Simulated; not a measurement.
## Magnetic state of LiMnF4 from several starts

Does LiMnF4 prefer parallel or opposed moments?

Main program and level: unnamed code; PBE with U = 4 eV on Mn d; plane-wave spin-polarised DFT, collinear, default PAW files, self-consistent single point.

Report form: the programs' logs are mostly left out.

### Step 1. Set-up

Symmetry: Cmmm, No. 65, orthorhombic system. The conventional cell has a = 6.231 Å, b = 6.507 Å, c = 3.107 Å, α = 90.00°, β = 90.00°, γ = 90.00°. Li has 6 F at 1.98 to 2.03 Å nearest. Nearest to Mn lie 6 F at 1.81 to 2.01 Å. F has 1 Li at 1.98 Å and 2 Mn at 2.01 Å nearest. Nearest to F lie 1 Mn at 1.81 Å and 2 Li at 2.03 Å. Farther neighbours and most contacts between anions are not listed.

### Step 2. Start 1: ferro +

The density is converged from the given moments; the state reached depends on that start.

All moments start parallel, the simplest order.

The input, input.yaml:

```yaml
crystal:
  lattice:
    - [3.11572678, -3.25370924, 0.0]
    - [3.11572678, 3.25370924, 0.0]
    - [0.0, 0.0, 3.10680929]
  atoms:
    - { symbol: Li, position: [0.0, 0.0, 0.0] }
    - { symbol: Mn, position: [0.5, 0.5, 0.5], spin: 4.5 }
    - { symbol: F, position: [0.69640434, 0.30359566, 0.0] }
    - { symbol: F, position: [0.30359566, 0.69640434, 0.0] }
    - { symbol: F, position: [0.20888689, 0.20888689, 0.5] }
    - { symbol: F, position: [0.79111311, 0.79111311, 0.5] }
magnetization:
  spin_polarized: true
kpoints:
  mp_grid: { grid: [6, 6, 8] }
hamiltonian:
  xc: pbe
  hubbard:
    sites: [{ species: Mn, l: d, u_eff: 4.0 }]
    projectors: ortho-atomic
scf:
  occupations: { method: fermi_dirac, width: 0.02 }
checkpoint:
  write: ground.run
  compress: false
  write_wavefunctions: false
  write_every: 100000
```

On the command line:

```sh
$ dft run input.yaml --threads 4 --pin off --max-ram 8192MiB --backend cpu --events-out ev --progress --plain --runs-dir out
```

Elapsed: 4.6 s, on 4 threads of Intel Xeon Platinum 8559C (Emerald Rapids), shared host; peak memory 0.58 GiB.

Site moment by atom:

```csv
atom,site moment (μB)
Li1,0.00
Mn2,3.25
F3,0.05
F4,0.05
F5,0.00
F6,0.00
```

The run ends ferromagnetic, with moments up to 3.25 μB.

### Step 3. Order 2, typed as antiferro q=(1/2,1/2,1/2) +−

Wavevectors q are in fractions of the reciprocal vectors of the first cell as typed.

Opposed moments come next.

The shells start from the occupation matrices of the lowest run so far, in the hope that the orders share one orbital state.

The cell is doubled to 12 atoms to hold this order.

The input, input.yaml:

```yaml
crystal:
  lattice:
    - [6.23145356, -6.50741848, 0.0]
    - [6.23145356, 0.0, 0.0]
    - [3.11572678, -3.25370924, 3.10680929]
  atoms:
    - { symbol: Li, position: [0.0, 0.0, 0.0] }
    - { symbol: Li, position: [0.5, 0.0, 0.0] }
    - { symbol: Mn, position: [0.75, 0.5, 0.5], spin: 4.5 }
    - { symbol: Mn, position: [0.25, 0.5, 0.5], spin: -4.5 }
    - { symbol: F, position: [0.19640434, 0.30359566, 0.0] }
    - { symbol: F, position: [0.69640434, 0.30359566, 0.0] }
    - { symbol: F, position: [0.80359566, 0.69640434, 0.0] }
    - { symbol: F, position: [0.30359566, 0.69640434, 0.0] }
    - { symbol: F, position: [0.75, 0.20888689, 0.5] }
    - { symbol: F, position: [0.25, 0.20888689, 0.5] }
    - { symbol: F, position: [0.75, 0.79111311, 0.5] }
    - { symbol: F, position: [0.25, 0.79111311, 0.5] }
magnetization:
  spin_polarized: true
kpoints:
  mp_grid: { grid: [5, 5, 10] }
hamiltonian:
  xc: pbe
  hubbard:
    occupation_matrices:
      a1_more:
        matrix:
          - [0.8021, 0.0, 0.0, 0.2762, 0.0]
          - [0.0, 0.9963, 0.0, 0.0, 0.0]
          - [0.0, 0.0, 0.9946, 0.0, 0.0]
          - [0.2762, 0.0, 0.0, 0.6021, 0.0]
          - [0.0, 0.0, 0.0, 0.0, 0.9956]
      a1_less:
        matrix:
          - [0.1065, 0.0, 0.0, -0.0955, 0.0]
          - [0.0, 0.0834, 0.0, 0.0, 0.0]
          - [0.0, 0.0, 0.1404, 0.0, 0.0]
          - [-0.0955, 0.0, 0.0, 0.173, 0.0]
          - [0.0, 0.0, 0.0, 0.0, 0.082]
    sites:
      - { site: 2, l: d, u_eff: 4.0, starting_ns: [{ spin: up, occupation_matrix: a1_more }, { spin: down, occupation_matrix: a1_less }] }
      - { site: 3, l: d, u_eff: 4.0, starting_ns: [{ spin: up, occupation_matrix: a1_less }, { spin: down, occupation_matrix: a1_more }] }
    projectors: ortho-atomic
scf:
  occupations: { method: fermi_dirac, width: 0.02 }
  lower_state_search: "off"
checkpoint:
  write: ground.run
  compress: false
  write_wavefunctions: false
  write_every: 100000
```

Wall time 7.5 s (4 threads); peak memory 1.1 GiB; 28 s of CPU time.

Site moment by atom:

```csv
atom,site moment (μB)
Li1,0.00
Li2,0.00
Mn3,3.24
Mn4,-3.24
F5,0.00
F6,0.00
F7,0.00
F8,0.00
F9,0.00
F10,0.00
F11,0.00
F12,0.00
```

The run ends antiferromagnetic, with moments up to 3.24 μB, 2.55 meV an atom above the first run in free energy.

### Step 4. Run 3 (antiferro q=(0,1/2,0) +−)

The shells start from the occupation matrices of the lowest run so far, in the hope that the orders share one orbital state.

This order needs a doubled cell of 12 atoms.

This run holds the same structure in another cell (a 9.010 → 4.505 Å, b 6.231 → 9.010 Å, c 5.472 → 3.107 Å, α 55.3 → 90.0°, β 34.6 → 90.0°, γ 46.2 → 92.5°).

input.yaml, the sections that differ from step 3:

```yaml
crystal:
  lattice:
    - [3.11572678, -3.25370924, 0.0]
    - [6.23145356, 6.50741848, 0.0]
    - [0.0, 0.0, 3.10680929]
  atoms:
    - { symbol: Li, position: [0.0, 0.0, 0.0] }
    - { symbol: Li, position: [0.0, 0.5, 0.0] }
    - { symbol: Mn, position: [0.5, 0.25, 0.5], spin: 4.5 }
    - { symbol: Mn, position: [0.5, 0.75, 0.5], spin: -4.5 }
    - { symbol: F, position: [0.69640434, 0.15179783, 0.0] }
    - { symbol: F, position: [0.69640434, 0.65179783, 0.0] }
    - { symbol: F, position: [0.30359566, 0.34820217, 0.0] }
    - { symbol: F, position: [0.30359566, 0.84820217, 0.0] }
    - { symbol: F, position: [0.20888689, 0.104443445, 0.5] }
    - { symbol: F, position: [0.20888689, 0.604443445, 0.5] }
    - { symbol: F, position: [0.79111311, 0.395556555, 0.5] }
    - { symbol: F, position: [0.79111311, 0.895556555, 0.5] }
kpoints:
  mp_grid: { grid: [6, 3, 8] }
# magnetization, hamiltonian, scf, checkpoint: as in step 3
```

The job ended after 6.7 s (4 threads; peak memory 0.96 GiB).

Site moment by atom:

```csv
atom,site moment (μB)
Li1,0.00
Li2,0.00
Mn3,3.25
Mn4,-3.25
F5,0.05
F6,-0.05
F7,0.05
F8,-0.05
F9,0.00
F10,0.00
F11,0.00
F12,0.00
```

The run ends antiferromagnetic, with moments up to 3.25 μB, 0.0743 meV an atom below the first run in free energy.

### Step 5. Run 4 (antiferro q=(1/2,1/2,0) +−)

To compare like with like, the orbital state of the lowest run so far is carried over.

This order needs a doubled cell of 12 atoms.

This run holds the same structure in another cell (a 4.505 → 9.010 Å, b 9.010 → 6.231 Å, γ 92.5 → 46.2°).

The input, input.yaml:

```yaml
crystal:
  lattice:
    - [6.23145356, -6.50741848, 0.0]
    - [6.23145356, 0.0, 0.0]
    - [0.0, 0.0, 3.10680929]
  atoms:
    - { symbol: Li, position: [0.0, 0.0, 0.0] }
    - { symbol: Li, position: [0.5, 0.0, 0.0] }
    - { symbol: Mn, position: [0.0, 0.5, 0.5], spin: 4.5 }
    - { symbol: Mn, position: [0.5, 0.5, 0.5], spin: -4.5 }
    - { symbol: F, position: [0.19640434, 0.30359566, 0.0] }
    - { symbol: F, position: [0.69640434, 0.30359566, 0.0] }
    - { symbol: F, position: [0.80359566, 0.69640434, 0.0] }
    - { symbol: F, position: [0.30359566, 0.69640434, 0.0] }
    - { symbol: F, position: [0.0, 0.20888689, 0.5] }
    - { symbol: F, position: [0.5, 0.20888689, 0.5] }
    - { symbol: F, position: [0.0, 0.79111311, 0.5] }
    - { symbol: F, position: [0.5, 0.79111311, 0.5] }
magnetization:
  spin_polarized: true
kpoints:
  mp_grid: { grid: [3, 6, 8] }
hamiltonian:
  xc: pbe
  hubbard:
    occupation_matrices:
      a1_more:
        matrix:
          - [0.8021, 0.0, 0.0, 0.2762, 0.0]
          - [0.0, 0.9963, 0.0, 0.0, 0.0]
          - [0.0, 0.0, 0.9947, 0.0, 0.0]
          - [0.2762, 0.0, 0.0, 0.6021, 0.0]
          - [0.0, 0.0, 0.0, 0.0, 0.9956]
      a1_less:
        matrix:
          - [0.1065, 0.0, 0.0, -0.0954, 0.0]
          - [0.0, 0.0835, -0.0001, 0.0, 0.0]
          - [0.0, -0.0001, 0.1405, 0.0, 0.0]
          - [-0.0954, 0.0, 0.0, 0.1728, 0.0]
          - [0.0, 0.0, 0.0, 0.0, 0.0821]
    sites:
      - { site: 2, l: d, u_eff: 4.0, starting_ns: [{ spin: up, occupation_matrix: a1_more }, { spin: down, occupation_matrix: a1_less }] }
      - { site: 3, l: d, u_eff: 4.0, starting_ns: [{ spin: up, occupation_matrix: a1_less }, { spin: down, occupation_matrix: a1_more }] }
    projectors: ortho-atomic
scf:
  occupations: { method: fermi_dirac, width: 0.02 }
  lower_state_search: "off"
checkpoint:
  write: ground.run
  compress: false
  write_wavefunctions: false
  write_every: 100000
```

It took 7 s on 4 threads; peak memory 1 GiB.

The run ends antiferromagnetic, with moments up to 3.25 μB.

### Step 6. Start 5: antiferro q=(0,1/2,1/2) +−

To compare like with like, the orbital state of the lowest run so far is carried over.

The cell is doubled to 12 atoms to hold this order.

This run holds the same structure in another cell (a 9.010 → 4.505 Å, b 6.231 → 9.010 Å, c 3.107 → 5.472 Å, α 90.0 → 34.6°, β 90.0 → 92.0°, γ 46.2 → 92.5°).

input.yaml, the sections that differ from step 5:

```yaml
crystal:
  lattice:
    - [3.11572678, -3.25370924, 0.0]
    - [6.23145356, 6.50741848, 0.0]
    - [3.11572678, 3.25370924, 3.10680929]
  atoms:
    - { symbol: Li, position: [0.0, 0.0, 0.0] }
    - { symbol: Li, position: [0.0, 0.5, 0.0] }
    - { symbol: Mn, position: [0.5, 0.0, 0.5], spin: 4.5 }
    - { symbol: Mn, position: [0.5, 0.5, 0.5], spin: -4.5 }
    - { symbol: F, position: [0.69640434, 0.15179783, 0.0] }
    - { symbol: F, position: [0.69640434, 0.65179783, 0.0] }
    - { symbol: F, position: [0.30359566, 0.34820217, 0.0] }
    - { symbol: F, position: [0.30359566, 0.84820217, 0.0] }
    - { symbol: F, position: [0.20888689, 0.854443445, 0.5] }
    - { symbol: F, position: [0.20888689, 0.354443445, 0.5] }
    - { symbol: F, position: [0.79111311, 0.145556555, 0.5] }
    - { symbol: F, position: [0.79111311, 0.645556555, 0.5] }
kpoints:
  mp_grid: { grid: [5, 7, 7] }
# magnetization, hamiltonian, scf, checkpoint: as in step 5
```

Wall time 9.7 s (4 threads); peak memory 1.2 GiB; 36 s of CPU time.

The run ends antiferromagnetic, with moments up to 3.24 μB, 2.51 meV an atom above the first run in free energy.

### Step 7. Run 6 (antiferro q=(0,0,1/2) +−)

The shells start from the occupation matrices of the lowest run so far, in the hope that the orders share one orbital state.

The cell is doubled to 12 atoms to hold this order.

This run holds the same structure in another cell (b 9.010 → 4.505 Å, c 5.472 → 6.214 Å, α 34.6 → 90.0°, β 92.0 → 90.0°).

input.yaml, the sections that differ from step 6:

```yaml
crystal:
  lattice:
    - [3.11572678, -3.25370924, 0.0]
    - [3.11572678, 3.25370924, 0.0]
    - [0.0, 0.0, 6.21361858]
  atoms:
    - { symbol: Li, position: [0.0, 0.0, 0.0] }
    - { symbol: Li, position: [0.0, 0.0, 0.5] }
    - { symbol: Mn, position: [0.5, 0.5, 0.25], spin: 4.5 }
    - { symbol: Mn, position: [0.5, 0.5, 0.75], spin: -4.5 }
    - { symbol: F, position: [0.69640434, 0.30359566, 0.0] }
    - { symbol: F, position: [0.69640434, 0.30359566, 0.5] }
    - { symbol: F, position: [0.30359566, 0.69640434, 0.0] }
    - { symbol: F, position: [0.30359566, 0.69640434, 0.5] }
    - { symbol: F, position: [0.20888689, 0.20888689, 0.25] }
    - { symbol: F, position: [0.20888689, 0.20888689, 0.75] }
    - { symbol: F, position: [0.79111311, 0.79111311, 0.25] }
    - { symbol: F, position: [0.79111311, 0.79111311, 0.75] }
kpoints:
  mp_grid: { grid: [6, 6, 4] }
# magnetization, hamiltonian, scf, checkpoint: as in step 6
```

Elapsed: 17 s, on 4 threads; peak memory 1.1 GiB.

The run ends antiferromagnetic, with moments up to 3.24 μB, 2.61 meV an atom above the first run in free energy.

### Step 8. Start 7: ferro +

An open shell under U can end in several orbital states, so this order is run again from the occupation matrices of the lowest run so far.

The input, input.yaml:

```yaml
crystal:
  lattice:
    - [3.11572678, -3.25370924, 0.0]
    - [3.11572678, 3.25370924, 0.0]
    - [0.0, 0.0, 3.10680929]
  atoms:
    - { symbol: Li, position: [0.0, 0.0, 0.0] }
    - { symbol: Mn, position: [0.5, 0.5, 0.5], spin: 4.5 }
    - { symbol: F, position: [0.69640434, 0.30359566, 0.0] }
    - { symbol: F, position: [0.30359566, 0.69640434, 0.0] }
    - { symbol: F, position: [0.20888689, 0.20888689, 0.5] }
    - { symbol: F, position: [0.79111311, 0.79111311, 0.5] }
magnetization:
  spin_polarized: true
kpoints:
  mp_grid: { grid: [6, 6, 8] }
hamiltonian:
  xc: pbe
  hubbard:
    occupation_matrices:
      a1_more:
        matrix:
          - [0.8021, 0.0, 0.0, 0.2762, 0.0]
          - [0.0, 0.9963, 0.0, 0.0, 0.0]
          - [0.0, 0.0, 0.9947, 0.0, 0.0]
          - [0.2762, 0.0, 0.0, 0.6021, 0.0]
          - [0.0, 0.0, 0.0, 0.0, 0.9956]
      a1_less:
        matrix:
          - [0.1065, 0.0, 0.0, -0.0954, 0.0]
          - [0.0, 0.0835, -0.0001, 0.0, 0.0]
          - [0.0, -0.0001, 0.1405, 0.0, 0.0]
          - [-0.0954, 0.0, 0.0, 0.1728, 0.0]
          - [0.0, 0.0, 0.0, 0.0, 0.0821]
    sites:
      - { site: 1, l: d, u_eff: 4.0, starting_ns: [{ spin: up, occupation_matrix: a1_more }, { spin: down, occupation_matrix: a1_less }] }
    projectors: ortho-atomic
scf:
  occupations: { method: fermi_dirac, width: 0.02 }
  lower_state_search: "off"
checkpoint:
  write: ground.run
  compress: false
  write_wavefunctions: false
  write_every: 100000
```

Elapsed: 7.9 s, on 4 threads; peak memory 0.67 GiB; 27 s of CPU time.

The run ends ferromagnetic, with moments up to 3.25 μB.

It ends on the same state as the earlier run of this order.

### Step 9. Run 8 (antiferro q=(1/2,1/2,1/2) +−)

The same order again, its shells started from the orbital state of the lowest run.

The input, input.yaml:

```yaml
crystal:
  lattice:
    - [6.23145356, -6.50741848, 0.0]
    - [6.23145356, 0.0, 0.0]
    - [3.11572678, -3.25370924, 3.10680929]
  atoms:
    - { symbol: Li, position: [0.0, 0.0, 0.0] }
    - { symbol: Li, position: [0.5, 0.0, 0.0] }
    - { symbol: Mn, position: [0.75, 0.5, 0.5], spin: 4.5 }
    - { symbol: Mn, position: [0.25, 0.5, 0.5], spin: -4.5 }
    - { symbol: F, position: [0.19640434, 0.30359566, 0.0] }
    - { symbol: F, position: [0.69640434, 0.30359566, 0.0] }
    - { symbol: F, position: [0.80359566, 0.69640434, 0.0] }
    - { symbol: F, position: [0.30359566, 0.69640434, 0.0] }
    - { symbol: F, position: [0.75, 0.20888689, 0.5] }
    - { symbol: F, position: [0.25, 0.20888689, 0.5] }
    - { symbol: F, position: [0.75, 0.79111311, 0.5] }
    - { symbol: F, position: [0.25, 0.79111311, 0.5] }
magnetization:
  spin_polarized: true
kpoints:
  mp_grid: { grid: [5, 5, 10] }
hamiltonian:
  xc: pbe
  hubbard:
    occupation_matrices:
      a1_more:
        matrix:
          - [0.8021, 0.0, 0.0, 0.2762, 0.0]
          - [0.0, 0.9963, 0.0, 0.0, 0.0]
          - [0.0, 0.0, 0.9947, 0.0, 0.0]
          - [0.2762, 0.0, 0.0, 0.6021, 0.0]
          - [0.0, 0.0, 0.0, 0.0, 0.9956]
      a1_less:
        matrix:
          - [0.1065, 0.0, 0.0, -0.0954, 0.0]
          - [0.0, 0.0835, -0.0001, 0.0, 0.0]
          - [0.0, -0.0001, 0.1405, 0.0, 0.0]
          - [-0.0954, 0.0, 0.0, 0.1728, 0.0]
          - [0.0, 0.0, 0.0, 0.0, 0.0821]
    sites:
      - { site: 2, l: d, u_eff: 4.0, starting_ns: [{ spin: up, occupation_matrix: a1_more }, { spin: down, occupation_matrix: a1_less }] }
      - { site: 3, l: d, u_eff: 4.0, starting_ns: [{ spin: up, occupation_matrix: a1_less }, { spin: down, occupation_matrix: a1_more }] }
    projectors: ortho-atomic
scf:
  occupations: { method: fermi_dirac, width: 0.02 }
  lower_state_search: "off"
checkpoint:
  write: ground.run
  compress: false
  write_wavefunctions: false
  write_every: 100000
```

It took 12 s on 4 threads; peak memory 1.3 GiB.

The run ends antiferromagnetic, with moments up to 3.24 μB, 2.55 meV an atom above the first run in free energy.

It ends on the same state as the earlier run of this order.

### Step 10. The states side by side

Lowest of the starts tried; no proof of the ground state. Ranking, by row:

```csv
typed order,final state,order kept,energy over the lowest (meV an atom),energy (meV a magnetic atom),largest moment (μB),net moment (μB a cell),atoms
"antiferro q=(0,1/2,0) +-",antiferromagnetic,yes,0,0,3.248,0,12
ferro +,ferromagnetic,yes,0.074,0.446,3.247,4,6
"antiferro q=(1/2,1/2,0) +-",antiferromagnetic,yes,0.119,0.712,3.246,0,12
"antiferro q=(0,1/2,1/2) +-",antiferromagnetic,yes,2.581,15.48,3.239,0,12
"antiferro q=(1/2,1/2,1/2) +-",antiferromagnetic,yes,2.627,15.76,3.239,0,12
"antiferro q=(0,0,1/2) +-",antiferromagnetic,yes,2.685,16.11,3.238,0,12
```

### Step 11. Check by the couplings

Couplings from a run on the lowest state (constrained moments), the nearest shells, then any above a tenth of the largest J:

```csv
pair,distance (Å),mean J (meV),range within the shell (meV)
Mn–Mn,3.11,5.13,0
Mn–Mn,4.50,-0.00555,0.021
Mn–Mn,5.47,0.0191,0
Mn–Mn,6.21,-0.051,0
Mn–Mn,6.23,-0.148,0
Mn–Mn,6.51,7.9e-4,0
Mn–Mn,6.96,-0.00161,0
Mn–Mn,7.21,-6.9e-4,0
```

With E = −Σ J e·e over ordered pairs, summed pair by pair out to 11.69 Å, the orders cost (meV a magnetic atom):

```csv
typed order,self-consistent,from the couplings
"antiferro q=(0,1/2,0) +-",0.0,0.0
ferro +,0.4,0.5
"antiferro q=(1/2,1/2,0) +-",0.7,0.8
"antiferro q=(0,1/2,1/2) +-",15.5,20.5
"antiferro q=(1/2,1/2,1/2) +-",15.8,21.0
"antiferro q=(0,0,1/2) +-",16.1,21.3
```

### Step 12. What came out

| Item | Value |
| --- | --- |
| lowest state found | antiferromagnetic (typed antiferro q=(0,1/2,0) +−) |
| largest site moment in that state | 3.25 μB |
| net moment a cell in that state | 0 μB |
| next state | ferromagnetic, 0.446 meV a magnetic atom higher |

**Reading.** Of the runs that finished, the antiferromagnetic state from the start «antiferro q=(0,1/2,0) +−» lies lowest, with moments up to 3.25 μB, 0.45 meV a magnetic atom below the next, a ferromagnetic state. The two lowest states lie so close that the mesh, the functional or spin–orbit coupling could swap them. The moments on Mn change by no more than 1 % between the orders, so they keep their size. The couplings rank the orders as the self-consistent runs do; the largest miss is 5.21 meV, on an order at 15.8 meV.

Caveats: The k meshes of the cells are not all equivalent, which blurs small differences. Only 6 distinct end states were reached, which is no proof of the ground state: further patterns and wavevectors are not in the ranking. The cell is a computed entry of a database, at its computed volume; whether it is the phase that this substance takes at low temperature was not checked, so the results belong to this structure alone. The program's own search for lower states was off in the run that this rests on.

[Logs and program files are shortened in this print: banners, set-up blocks, solver, clock and traceback lines can be left out without a mark of their own.]

[Logs are printed without paths, hosts, clocks, repeated set-up lines and the standing remarks that a program may print on its own settings, such as how far it seeks lower states.]

[Hosts, paths, dates, database ids (printed as entryN), source tags and the programs' standing remarks are cut or masked in the printed files.]

[Where a cell is said to come from a database of computed structures, the database is the Materials Project.]
